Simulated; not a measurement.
**The vacancy V_P in BP (F-43m) at charge +3**

Aim: the structure, spin and electronic states of V_P in BP (F-43m) with charge +3. The model is a cell of 64 host atoms with 1 P taken out.

Method: plane-wave PAW DFT, r2SCAN; relaxation and single points of a defect supercell at fixed charge in a uniform background.

## 1. The structure

The cell holds 63 atoms: 32 B and 31 P. Cell: a = 9.073 Å, b = 9.073 Å, c = 9.073 Å, α = 90.0°, β = 90.0°, γ = 90.0°. It derives from BP (space group F-43m). Nearest the centre at fractional (0.375, 0.375, 0.625): B26 at 1.96 Å, B41 at 1.96 Å, B12 at 1.96 Å, B56 at 1.96 Å, P14 at 3.21 Å, P13 at 3.21 Å, P15 at 3.21 Å, P7 at 3.21 Å. The cell carries charge +3.

Coordinates:

```xyz
63
Lattice="9.0727 0.0000 0.0000 0.0000 0.0000 -9.0727 0.0000 9.0727 0.0000" Properties=species:S:1:pos:R:3 pbc="T T T"
B     0.0000    0.0000    0.0000
B     0.0000    2.2682   -2.2682
B     2.2682    2.2682    0.0000
B     2.2682    0.0000   -2.2682
P     1.1341    1.1341   -1.1341
P     1.1341    3.4023   -3.4023
P     3.4023    3.4023   -1.1341
P     3.4023    1.1341   -3.4023
B     0.0000    4.5364    0.0000
B     0.0000    6.8046   -2.2682
B     2.2682    6.8046    0.0000
B     2.2682    4.5364   -2.2682
P     1.1341    5.6705   -1.1341
P     1.1341    7.9386   -3.4023
P     3.4023    7.9386   -1.1341
B     0.0000    0.0000   -4.5364
B     0.0000    2.2682   -6.8046
B     2.2682    2.2682   -4.5364
B     2.2682    0.0000   -6.8046
P     1.1341    1.1341   -5.6705
P     1.1341    3.4023   -7.9386
P     3.4023    3.4023   -5.6705
P     3.4023    1.1341   -7.9386
B     0.0000    4.5364   -4.5364
B     0.0000    6.8046   -6.8046
B     2.2682    6.8046   -4.5364
B     2.2682    4.5364   -6.8046
P     1.1341    5.6705   -5.6705
P     1.1341    7.9386   -7.9386
P     3.4023    7.9386   -5.6705
P     3.4023    5.6705   -7.9386
B     4.5364    0.0000    0.0000
B     4.5364    2.2682   -2.2682
B     6.8046    2.2682    0.0000
B     6.8046    0.0000   -2.2682
P     5.6705    1.1341   -1.1341
P     5.6705    3.4023   -3.4023
P     7.9386    3.4023   -1.1341
P     7.9386    1.1341   -3.4023
B     4.5364    4.5364    0.0000
B     4.5364    6.8046   -2.2682
B     6.8046    6.8046    0.0000
B     6.8046    4.5364   -2.2682
P     5.6705    5.6705   -1.1341
P     5.6705    7.9386   -3.4023
P     7.9386    7.9386   -1.1341
P     7.9386    5.6705   -3.4023
B     4.5364    0.0000   -4.5364
B     4.5364    2.2682   -6.8046
B     6.8046    2.2682   -4.5364
B     6.8046    0.0000   -6.8046
P     5.6705    1.1341   -5.6705
P     5.6705    3.4023   -7.9386
P     7.9386    3.4023   -5.6705
P     7.9386    1.1341   -7.9386
B     4.5364    4.5364   -4.5364
B     4.5364    6.8046   -6.8046
B     6.8046    6.8046   -4.5364
B     6.8046    4.5364   -6.8046
P     5.6705    5.6705   -5.6705
P     5.6705    7.9386   -7.9386
P     7.9386    7.9386   -5.6705
P     7.9386    5.6705   -7.9386
```

The host's dielectric constants go in as inputs: 9.31 for the electrons alone, 9.42 with the ions, computed on the host (DFPT, PBEsol, on the r2SCAN cell), and a cell off the functional's own equilibrium shifts the ionic part.

The cell's shortest repeat is 9.1 Å.

The run is spin-polarised, with the moment locked to 2 μB.

## 2. Relaxing the atoms, r2SCAN

Each atom starts 0.05 Å or so off its site in a random direction: a symmetric start keeps its symmetry, and would miss off-centre moves and Jahn–Teller distortions. Forces are taken at one point at (¼, ¼, ¼). The cell holds 3 electrons fewer than the neutral one, with a uniform background that keeps it neutral on the whole. The moment is locked at 2 μB to get this spin state; other moments, where tried, are runs of their own.

Contents of qp3_M2.relax/input.yaml:

```yaml
crystal:
  lattice:
    - [4.53637082, 0.0, 0.0]
    - [0.0, 0.0, -4.53637082]
    - [0.0, 4.53637082, 0.0]
  atoms:
    - { symbol: B, position: [0.0, 0.0, 0.0] }
    - { symbol: B, position: [0.0, 0.5, 0.5] }
    - { symbol: B, position: [0.5, 0.0, 0.5] }
    - { symbol: B, position: [0.5, 0.5, 0.0] }
    - { symbol: P, position: [0.25, 0.25, 0.25] }
    - { symbol: P, position: [0.25, 0.75, 0.75] }
    - { symbol: P, position: [0.75, 0.25, 0.75] }
    - { symbol: P, position: [0.75, 0.75, 0.25] }
  supercell: [2, 2, 2]
  defects: [{ vacancy: 15 }]
total_charge: 3
basis:
  ecutwfc: 500
  xc_grid: 2
hamiltonian:
  xc: r2scan
  pseudopotentials: { kind: paw, paw: { folder: soft_1 } }
kpoints:
  mp_grid: { grid: [1, 1, 1], shift: [0.25, 0.25, 0.25] }
magnetization:
  spin_polarized: true
  initial_magnetization: 2
  spin_locking: { lock_magnetization: hard }
scf:
  occupations: { method: fixed }
  max_iter: 60
output:
  forces: true
  charged_corrections: { epsilon: 9.31, static_epsilon: 9.42 }
relax:
  f_tol: 0.02
  max_steps: 80
  random_displacement: { amplitude: 0.05, seed: 8450 }
checkpoint:
  write: "../qp3_M2.relax.run"
  compress: false
  write_wavefunctions: true
  write_every: 100000
```

On the command line:

```sh
$ dft run input.yaml --threads 4 --pin off --max-ram 7536MiB --backend cpu --events-out ev --progress --plain --runs-dir out
```

Numbers of over 12 decimals in the logs are rounded to 6 here.

The program printed:

```text
[... repeated set-up lines and file paths are left out, and long positions are rounded to six places ...]
Warning: This run holds its total moment fixed (magnetization.spin_locking.lock_magnetization: hard) and mixes its density by anderson or broyden (scf.mixing.algorithm, typed or taken by auto). [...]
Engine: dft, aarch64-unknown-linux-gnu
Pseudopotentials: kind: paw
Pseudopotential: B, paw, valence charge 3, recommended cutoff 500 eV (meta_gga), soft_1/B.paw
Pseudopotential: P, paw, valence charge 5, recommended cutoff 500 eV (meta_gga), soft_1/P.paw
Functional definition: r2SCAN
  parameter k0 = 0.174
  parameter k1 = 0.065
  parameter a1 = 4.9479
  exchange = r2scan_x(k0 = k0, k1 = k1, a1 = a1)
  correlation = r2scan_c
Crystal: 63 atoms, lattice volume = 746.819 Å³
Basis set: ecut = 500 eV, 18949 PW (Γ), exchange–correlation on 144×144×144 points (8 copies of the dense FFT grid, shifted against one another)
Bands: 188, of which v1, the nominal top of the filled ones, is band 124 counted from 1 (123 counted from 0)
Symmetry: 1 space group operations
k-points: 1
Non-local potential: B, projectors of the file, l = 0: 2, l = 1: 2, l = 2: 1
Non-local potential: P, projectors of the file, l = 0: 2, l = 1: 2, l = 2: 1
PAW form: soft (Blöchl's): semilocal exchange-correlation on the pseudo side does not see the compensation charge
PAW frozen core: B, regenerated for the run's functional (the file was generated under x = pbe(κ = 0.804, μ = 0.219515), c = pbe(β = 0.066725))
PAW frozen core: P, regenerated for the run's functional (the file was generated under x = pbe(κ = 0.804, μ = 0.219515), c = pbe(β = 0.066725))
PAW one-centre angular grid: B, 302 points (default); XC on 223 of its mesh's 2233 points in the sphere
PAW one-centre angular grid: P, 302 points (default); XC on 160 Gauss nodes
Initial density: superposition of atomic densities (chi_scale 0.1, normalization cell)
Starting moments: Σ|m| = 2 μB on 63 of 63 sites
Initial wavefunctions: pseudopotential atomic-orbital guess
Functional: x = r2scan, c = r2scan; τ floored in thin density (d = 2e-4 eV/Å³)
SCF iter   1: F=—  HF=-28604.696970 eV  |F-HF|=—  |Δ(HF+E_count)|=         —  Δρ=4.23e-2 (↑4.23e-2 ↓4.18e-2)  dr2=5.92e1  dr2_τ=1.51e0  dr2_m=2.80e-2  M=2.000 μB ∫|m|=2.002 μB  β_m=1.20  ethr=3.10e-3  ⟨swp⟩=5.0  Hψ=1346  notcnv=0  defer=120
preconditioner: auto → Resta (q_TF=auto, 2.270 Å⁻¹)  ε∞=4.5  [insulator: Δε(μ)=0.063 eV  Ē_g=11.469 eV  n_scr=146 (ndim 8)  ℏωp=21.4 eV  f_vac=0.000  ε∞_Penn≈4.5]
spin=Collinear: Resta preconditioning applied to the charge; magnetization (m = ρ↑ − ρ↓) channel mixes plain (no charge-response kernel on spin).
SCF iter   2: F=—  HF=-28596.875779 eV  |F-HF|=—  |Δ(HF+E_count)|=    7.82e0  Δρ=2.93e-2 (↑2.93e-2 ↓2.84e-2)  dr2=2.49e1  dr2_τ=5.79e-2  dr2_m=2.19e-2  M=2.000 μB ∫|m|=2.092 μB  β_m=1.20  ethr=3.10e-3  ⟨swp⟩=2.5  Hψ=580  notcnv=0  defer=123  κ⁻¹=1.0e0(r=1)
SCF iter   3: F=—  HF=-28593.457274 eV  |F-HF|=—  |Δ(HF+E_count)|=    3.42e0  Δρ=1.24e-2 (↑1.17e-2 ↓1.24e-2)  dr2=3.96e0  dr2_τ=1.63e-2  dr2_m=2.11e-2  M=2.000 μB ∫|m|=2.333 μB  β_m=1.20  ethr=3.10e-3  ⟨swp⟩=2.0  Hψ=516  notcnv=0  defer=124  κ⁻¹=1.0e-1(r=2)
SCF iter   4: F=—  HF=-28593.332474 eV  |F-HF|=—  |Δ(HF+E_count)|=   1.25e-1  Δρ=4.93e-3 (↑4.87e-3 ↓4.93e-3)  dr2=7.69e-1  dr2_τ=2.15e-3  dr2_m=1.32e-3  M=2.000 μB ∫|m|=2.176 μB  β_m=1.20  ethr=1.60e-3  ⟨swp⟩=3.0  Hψ=611  notcnv=0  defer=123  κ⁻¹=1.0e-2(r=3)
SCF iter   5: F=—  HF=-28593.301402 eV  |F-HF|=—  |Δ(HF+E_count)|=   3.11e-2  Δρ=1.58e-3 (↑1.54e-3 ↓1.58e-3)  dr2=6.76e-2  dr2_τ=4.28e-4  dr2_m=1.79e-3  M=2.000 μB ∫|m|=2.111 μB  β_m=1.20  ethr=3.10e-4  ⟨swp⟩=3.0  Hψ=463  notcnv=0  defer=124  κ⁻¹=2.2e-3(r=4)
SCF iter   6: F=—  HF=-28593.320537 eV  |F-HF|=—  |Δ(HF+E_count)|=   1.91e-2  Δρ=7.36e-4 (↑7.36e-4 ↓7.33e-4)  dr2=1.13e-2  dr2_τ=2.09e-4  dr2_m=9.00e-5  M=2.000 μB ∫|m|=2.135 μB  β_m=1.20  ethr=2.73e-5  ⟨swp⟩=2.5  Hψ=484  notcnv=0  defer=124  κ⁻¹=3.1e-4(r=5)
SCF iter   7: F=—  HF=-28593.324621 eV  |F-HF|=—  |Δ(HF+E_count)|=   4.08e-3  Δρ=4.34e-4 (↑4.34e-4 ↓4.16e-4)  dr2=2.79e-3  dr2_τ=7.35e-5  dr2_m=4.20e-5  M=2.000 μB ∫|m|=2.153 μB  β_m=1.20  ethr=4.57e-6  ⟨swp⟩=2.5  Hψ=484  notcnv=0  defer=124  κ⁻¹=6.2e-5(r=6)
SCF iter   8: F=—  HF=-28593.326948 eV  |F-HF|=—  |Δ(HF+E_count)|=   2.33e-3  Δρ=1.80e-4 (↑1.78e-4 ↓1.80e-4)  dr2=5.83e-4  dr2_τ=1.00e-5  dr2_m=5.66e-6  M=2.000 μB ∫|m|=2.150 μB  β_m=1.20  ethr=1.12e-6  ⟨swp⟩=2.0  Hψ=563  notcnv=0  defer=124  κ⁻¹=9.8e-6(r=7)
SCF iter   9: F=—  HF=-28593.327284 eV  |F-HF|=—  |Δ(HF+E_count)|=   3.36e-4  Δρ=5.67e-5 (↑4.58e-5 ↓5.67e-5)  dr2=5.29e-5  dr2_τ=4.52e-7  dr2_m=2.69e-6  M=2.000 μB ∫|m|=2.148 μB  β_m=1.20  ethr=2.35e-7  ⟨swp⟩=2.0  Hψ=478  notcnv=0  defer=124  κ⁻¹=2.6e-6(r=8)
SCF iter  10: F=—  HF=-28593.327321 eV  |F-HF|=—  |Δ(HF+E_count)|=   3.61e-5  Δρ=1.79e-5 (↑1.72e-5 ↓1.79e-5)  dr2=7.54e-6  dr2_τ=1.48e-7  dr2_m=3.10e-7  M=2.000 μB ∫|m|=2.148 μB  β_m=1.20  ethr=4.03e-9  ⟨swp⟩=5.0  Hψ=1166  notcnv=0  κ⁻¹=5.7e-7(r=8)
SCF iter  11: F=—  HF=-28593.327320 eV  |F-HF|=—  |Δ(HF+E_count)|=   1.92e-7  Δρ=9.35e-6 (↑9.35e-6 ↓8.55e-6)  dr2=2.13e-6  dr2_τ=7.14e-8  dr2_m=3.36e-8  M=2.000 μB ∫|m|=2.149 μB  β_m=1.20  ethr=3.04e-9  ⟨swp⟩=4.0  Hψ=966  notcnv=0  κ⁻¹=5.5e-7(r=8)
SCF iter  12: F=-28593.327320 eV  HF=-28593.327320 eV  |F-HF|=1.92e-8  |Δ(HF+E_count)|=   7.13e-7  Δρ=3.79e-6 (↑3.73e-6 ↓3.79e-6)  dr2=3.37e-7  dr2_τ=1.21e-8  dr2_m=1.15e-8  M=2.000 μB ∫|m|=2.148 μB  ethr=8.58e-10  ⟨swp⟩=3.0  Hψ=794  notcnv=0
SCF 1 converged in 12 iterations: F = -28593.327320 eV  dr2 = 3.37e-7
  greatest PAW one-centre occupation: 0.765 electrons in one spin orbital (limit 2), on the P atom at site 30 (counted from 0), in its partial waves of l = 0
relax step   1: F+E_penalty+E_count = -28593.32731964 eV  Δ(F+E_penalty+E_count) = +0.000e0 eV  max|allowed force component| = 2.033e0 eV/Å  Δτ_max = 0.0000 Å  (12 SCF iters, dr2 threshold 1.00e-5 eV, accepted)
[... the SCF cycles and remarks between the steps are left out from here to the last step ...]
relax step   2: F+E_penalty+E_count = -28594.86581652 eV  Δ(F+E_penalty+E_count) = -1.538e0 eV  max|allowed force component| = 8.575e-1 eV/Å  Δτ_max = 0.1424 Å  (8 SCF iters, dr2 threshold 1.00e-4 eV, accepted)
relax step   3: F+E_penalty+E_count = -28595.36977844 eV  Δ(F+E_penalty+E_count) = -5.040e-1 eV  max|allowed force component| = 7.319e-1 eV/Å  Δτ_max = 0.0512 Å  (21 SCF iters, dr2 threshold 4.60e-5 eV, accepted)
[...]
SCF iter   1: F=—  HF=-28595.684388 eV  |F-HF|=—  |Δ(HF+E_count)|=         —  Δρ=9.00e-5 (↑2.85e-5 ↓9.00e-5)  dr2=9.10e-5  dr2_τ=3.68e-6  dr2_m=8.91e-6  M=2.000 μB ∫|m|=2.248 μB  β_m=1.20  ethr=2.64e-7  ⟨swp⟩=4.0  Hψ=735  notcnv=0  defer=124
SCF iter   2: F=—  HF=-28595.684932 eV  |F-HF|=—  |Δ(HF+E_count)|=   5.44e-4  Δρ=6.07e-5 (↑3.90e-5 ↓6.07e-5)  dr2=6.80e-5  dr2_τ=1.04e-7  dr2_m=1.03e-6  M=2.000 μB ∫|m|=2.248 μB  β_m=1.20  ethr=3.67e-8  ⟨swp⟩=2.0  Hψ=569  notcnv=0  defer=119  κ⁻¹=1.0e0(r=1)
SCF iter   3: F=—  HF=-28595.684920 eV  |F-HF|=—  |Δ(HF+E_count)|=   1.25e-5  Δρ=2.95e-5 (↑2.95e-5 ↓1.82e-5)  dr2=1.29e-5  dr2_τ=4.43e-8  dr2_m=2.56e-7  M=2.000 μB ∫|m|=2.248 μB  β_m=1.20  ethr=2.74e-8  ⟨swp⟩=2.0  Hψ=512  notcnv=0  defer=119  κ⁻¹=1.6e-1(r=2)
SCF iter   4: F=—  HF=-28595.684919 eV  |F-HF|=—  |Δ(HF+E_count)|=   6.16e-7  Δρ=1.02e-5 (↑1.02e-5 ↓4.84e-6)  dr2=1.18e-6  dr2_τ=4.81e-9  dr2_m=1.82e-7  M=2.000 μB ∫|m|=2.248 μB  β_m=1.20  ethr=5.20e-9  ⟨swp⟩=2.5  Hψ=481  notcnv=0  defer=119  κ⁻¹=1.8e-2(r=3)
SCF iter   5: F=—  HF=-28595.684920 eV  |F-HF|=—  |Δ(HF+E_count)|=   8.52e-7  Δρ=4.42e-6 (↑2.62e-6 ↓4.42e-6)  dr2=2.12e-7  dr2_τ=7.47e-10  dr2_m=1.95e-8  M=2.000 μB ∫|m|=2.248 μB  β_m=1.20  ethr=4.76e-10  ⟨swp⟩=3.0  Hψ=602  notcnv=0  defer=119  κ⁻¹=2.0e-3(r=4)
SCF iter   6: F=—  HF=-28595.684920 eV  |F-HF|=—  |Δ(HF+E_count)|=   1.51e-7  Δρ=1.25e-6 (↑1.21e-6 ↓1.25e-6)  dr2=2.54e-8  dr2_τ=1.03e-10  dr2_m=4.34e-10  M=2.000 μB ∫|m|=2.248 μB  β_m=1.20  ethr=4.03e-11  ⟨swp⟩=5.0  Hψ=1180  notcnv=0  κ⁻¹=5.2e-4(r=5)
SCF iter   7: F=-28595.684920 eV  HF=-28595.684920 eV  |F-HF|=1.58e-9  |Δ(HF+E_count)|=   1.03e-8  Δρ=6.54e-7 (↑6.54e-7 ↓6.20e-7)  dr2=8.72e-9  dr2_τ=2.22e-11  dr2_m=8.94e-11  M=2.000 μB ∫|m|=2.248 μB  ethr=1.03e-11  ⟨swp⟩=3.0  Hψ=744  notcnv=0
SCF 11 converged in 7 iterations: F = -28595.684920 eV  dr2 = 8.72e-9
relax step  11: F+E_penalty+E_count = -28595.68492023 eV  Δ(F+E_penalty+E_count) = -2.176e-5 eV  max|allowed force component| = 5.211e-3 eV/Å  Δτ_max = 0.0006 Å  (7 SCF iters, accepted)
NSCF: frozen V_eff on 1 k-points
the band table was solved once a step of the walk had ended and its energy, with any forces and stress, was formed, with the checks that follow a solve (2280 applications of the Hamiltonian). They found nothing against the state; [...]
iter 1 solved again at ethr=3.52e-12 eV; its pass at ethr=3.10e-3 eV (dr2=8.74e-9 eV) is discarded
SCF iter   1: F=—  HF=-28595.684920 eV  |F-HF|=—  |Δ(HF+E_count)|=         —  Δρ=6.54e-7 (↑6.54e-7 ↓6.21e-7)  dr2=8.74e-9  dr2_τ=2.24e-11  dr2_m=8.93e-11  M=2.000 μB ∫|m|=2.248 μB  β_m=1.20  ethr=3.52e-12  ⟨swp⟩=1.0  Hψ=1050  notcnv=0
SCF iter   2: F=-28595.684920 eV  HF=-28595.684920 eV  |F-HF|=1.00e-9  |Δ(HF+E_count)|=   1.33e-9  Δρ=4.82e-7 (↑4.82e-7 ↓4.68e-7)  dr2=4.87e-9  dr2_τ=9.16e-12  dr2_m=9.70e-12  M=2.000 μB ∫|m|=2.248 μB  ethr=3.52e-12  ⟨swp⟩=2.0  Hψ=631  notcnv=0
SCF 12 converged in 2 iterations: F = -28595.684920 eV  dr2 = 4.87e-9
NSCF: frozen V_eff on 1 k-points
the band table was solved once a step of the walk had ended and its energy, with any forces and stress, was formed, with the checks that follow a solve (1340 applications of the Hamiltonian). They found nothing against the state; [...]
SCF converged after 2 iterations
Stability not checked: this state was not tested for a lower state beside it, because the mixer in use, unlike msr1, does not test its closes by its own steps (another_mixer; see scf.mixing.algorithm and scf.lower_state_search)
Magnetization: 2.0000 μB (125.0000 up, 123.0000 down)
Absolute magnetization: 2.2528 μB (∫|ρ↑−ρ↓|, with the PAW one-centre terms)
Spin contamination: 0.0224 ħ² per cell (⟨S²⟩ above its minimum at these occupations)
Per-site moments (μB) at R_I (Å): [(0.00928886, 0.807439), (0.020900, 0.805010), (0.024332, 0.805320), [... 60 left out ...]
Free energy (F): -28595.684920 eV
Harris-Foulkes:  -28595.684920 eV  (|F-HF|=1.00e-9)
Internal energy: -28595.684920 eV  (E = F + TS)
E sigma→0 (E₀):  -28595.684920 eV
Fermi energy:    8.278337 (↑ 8.278337, ↓ 8.236536) eV
--- Per-component energies (eV) ---
  E_band       = 504.257360
  E_kinetic    = 3726.562966
  E_local      = -2236.991257  (includes V_loc(G=0)·N_el)
  E_nonlocal   = 1210.025826
  E_hartree    = 668.850588
  E_xc         = -3141.735534
  E_vxc        = -3368.398671  (∫ρ·V_xc dr)
  E_paw        = -20091.810332  (= ΣΔE_a)
  E_vpaw       = -317.473385  (= ΣTr[D̂ρ^β])
  E_aug_tail   = 0.000009  (compensation charges beyond the density's cutoff)
  E_vtau       = 152.830710  (kinetic-family band-sum trace: ∫τ·v_τ [+ j·A + Jᵃ·Aᵃ] dr)
  E_ewald      = -8727.180925
  E_core_change = -3.406261  (= ΣΔE_core)
  E_smearing   = -0.000000  (= −TS)
  E_closure    = 0.000000  (closes the sum)
  E_deformation_potential = 47.762260  (in the stress; not in F)
  Σ components = -28595.684920   (vs F -28595.684920, Δ=0.00e0)
--- Forces (eV/Å), atoms counted from 1 ---
  atom   1  B      0.00014111    -0.00218568    -0.00016761
  atom   2  B     -0.00058354    -0.00234494    -0.00098305
  [... 4 atoms left out ...]
  atom   7  P     -0.00122201    -0.00036203     0.00182603
  [... 4 atoms left out ...]
  atom  12  B     -0.00062607     0.00246516    -0.00093917
  atom  13  P      0.00277400     0.00524307    -0.00340361
  atom  14  P     -0.00128874     0.00065426     0.00050066
  atom  15  P     -0.00053018     0.00097691     0.00024560
  [... 10 atoms left out ...]
  atom  26  B     -0.00095757     0.00021162    -0.00001023
  [... 1 atom left out ...]
  atom  28  P     -0.00121114    -0.00044049     0.00079420
  [... 12 atoms left out ...]
  atom  41  B      0.00082659    -0.00073922     0.00107049
  [... 2 atoms left out ...]
  atom  44  P     -0.00159004    -0.00078756    -0.00041942
  [... 11 atoms left out ...]
  atom  56  B      0.00234962    -0.00349674    -0.00175114
  [... 7 atoms left out ...]
  max |Σ_I F_I| component: 3.04e-3 eV/Å
--- Charged-cell corrections in eV (Makov–Payne, q = +3.000 e, ε = 9.420) ---
  F (periodic)     = -28595.684920  (uncorrected; the corrections below are reported, never added to it)
  E_corr1          = +2.151195  (monopole, q²α_M/2εL)
  F Makov-Payne    = -28593.533725  (F + E_corr1; no measured alignment; for a localised charge, not one spread in a band: unchecked)
  no potential alignment in this run, which stands beside a crystal: run the host's input off dft write-host-input, and read the two finished runs by dft place-levels (neither reads a slab, a wire or a sheet, whose cell leaves a vacuum)
--- Band table (eV) ---
  k-point 0 ↑: bands = ["-7.0141", "-6.2894", "-6.2892", "-6.1551", [... 180 left out ...] "15.0356", "15.0987", "15.1201", "15.3216"]
  k-point 0 ↓: bands = ["-6.9794", "-6.2540", "-6.2520", "-6.1176", [... 180 left out ...] "15.0730", "15.1555", "15.1642", "15.3553"]
--- Relaxed structure (11 steps of the walk, 9 accepted, 0 SCFs on fresh bases) ---
  F+E_penalty+E_count = -28595.68492023 eV   max|allowed force component| = 5.211e-3 eV/Å
  atoms:
    - { symbol: B, position: [-0.001231, -0.000581, 0.000480] }
    - { symbol: B, position: [-0.002270, 0.247866, 0.249161] }
    [... 4 atoms left out ...]
    - { symbol: P, position: [0.377966, 0.123482, 0.374114] }
    [... 4 atoms left out ...]
    - { symbol: B, position: [0.227432, 0.227811, 0.478529] }
    - { symbol: P, position: [0.123530, 0.123104, 0.627231] }
    - { symbol: P, position: [0.124279, 0.372104, 0.875109] }
    - { symbol: P, position: [0.372064, 0.124459, 0.874547] }
    [... 10 atoms left out ...]
    - { symbol: B, position: [0.232416, 0.516500, 0.767105] }
    [... 1 atom left out ...]
    - { symbol: P, position: [0.124199, 0.624594, 0.622813] }
    [... 12 atoms left out ...]
    - { symbol: B, position: [0.516798, 0.232608, 0.766857] }
    [... 2 atoms left out ...]
    - { symbol: P, position: [0.625053, 0.124002, 0.622658] }
    [... 11 atoms left out ...]
    - { symbol: B, position: [0.516694, 0.516142, 0.483387] }
    [... 7 atoms left out ...]
```

Elapsed: 5.7 min, on 4 threads of Arm Neoverse V1, shared host; peak memory 2.4 GiB.

The steps of the relaxation:

| step | energy less that of the first step (eV) | largest force component (eV/Å) |
| --- | --- | --- |
| 1 | 0.0000 | 2.0329 |
| 2 | -1.5385 | 0.8575 |
| 3 | -2.0425 | 0.7319 |
| 4 | -2.0162 | 0.8612 |
| 5 | -2.2876 | 0.3039 |
| 6 | -2.3539 | 0.0878 |
| 7 | -2.3493 | 0.1267 |
| 8 | -2.3576 | 0.0050 |
| 9 | -2.3576 | 0.0028 |
| 10 | -2.3576 | 0.0038 |
| 11 | -2.3576 | 0.0052 |

Relaxation steps 4, 7 were tried and not accepted.

The atoms that moved most (Å, from the sites as typed, ahead of the random displacement, the mean shift of all atoms taken out):

| atom | dx | dy | dz | length |
| --- | --- | --- | --- | --- |
| B12 | -0.198 | -0.195 | 0.195 | 0.340 |
| B26 | -0.153 | 0.155 | -0.156 | 0.267 |
| B41 | 0.159 | 0.152 | 0.152 | 0.267 |
| B56 | 0.158 | -0.151 | -0.152 | 0.266 |
| P7 | 0.033 | -0.009 | 0.008 | 0.035 |
| P30 | 0.028 | 0.003 | -0.004 | 0.028 |
| P6 | -0.006 | -0.011 | -0.022 | 0.026 |
| P13 | -0.007 | 0.020 | 0.011 | 0.024 |

The largest force component ends at 0.0052 eV/Å, within the tolerance of 0.02 eV/Å. The energy fell by 2.36 eV, counted from the randomly displaced start.

Neighbours of the ideal centre at the end:

| atom | distance (Å) |
| --- | --- |
| B56 | 2.223 |
| B41 | 2.232 |
| B26 | 2.232 |
| B12 | 2.311 |
| P22 | 3.200 |
| P15 | 3.208 |
| P37 | 3.209 |
| P30 | 3.209 |
| P60 | 3.209 |
| P28 | 3.210 |
| P14 | 3.213 |
| P45 | 3.213 |
| P44 | 3.215 |
| P7 | 3.223 |
| P6 | 3.224 |
| P13 | 3.229 |

(Continued in part 2 of 2.)

[Logs are printed without paths, hosts, clocks, repeated set-up lines and the standing remarks that a program may print on its own settings, such as how far it seeks lower states.]

[Hosts, paths, dates, database ids (printed as entryN), source tags and the programs' standing remarks are cut or masked in the printed files.]

[A defect's name tells the site on which it was built; relaxed atoms can leave that site.]

[For some hosts the program warned that the k-mesh of the response run may be too coarse for force constants and the static dielectric constant; such warnings are not shown here.]
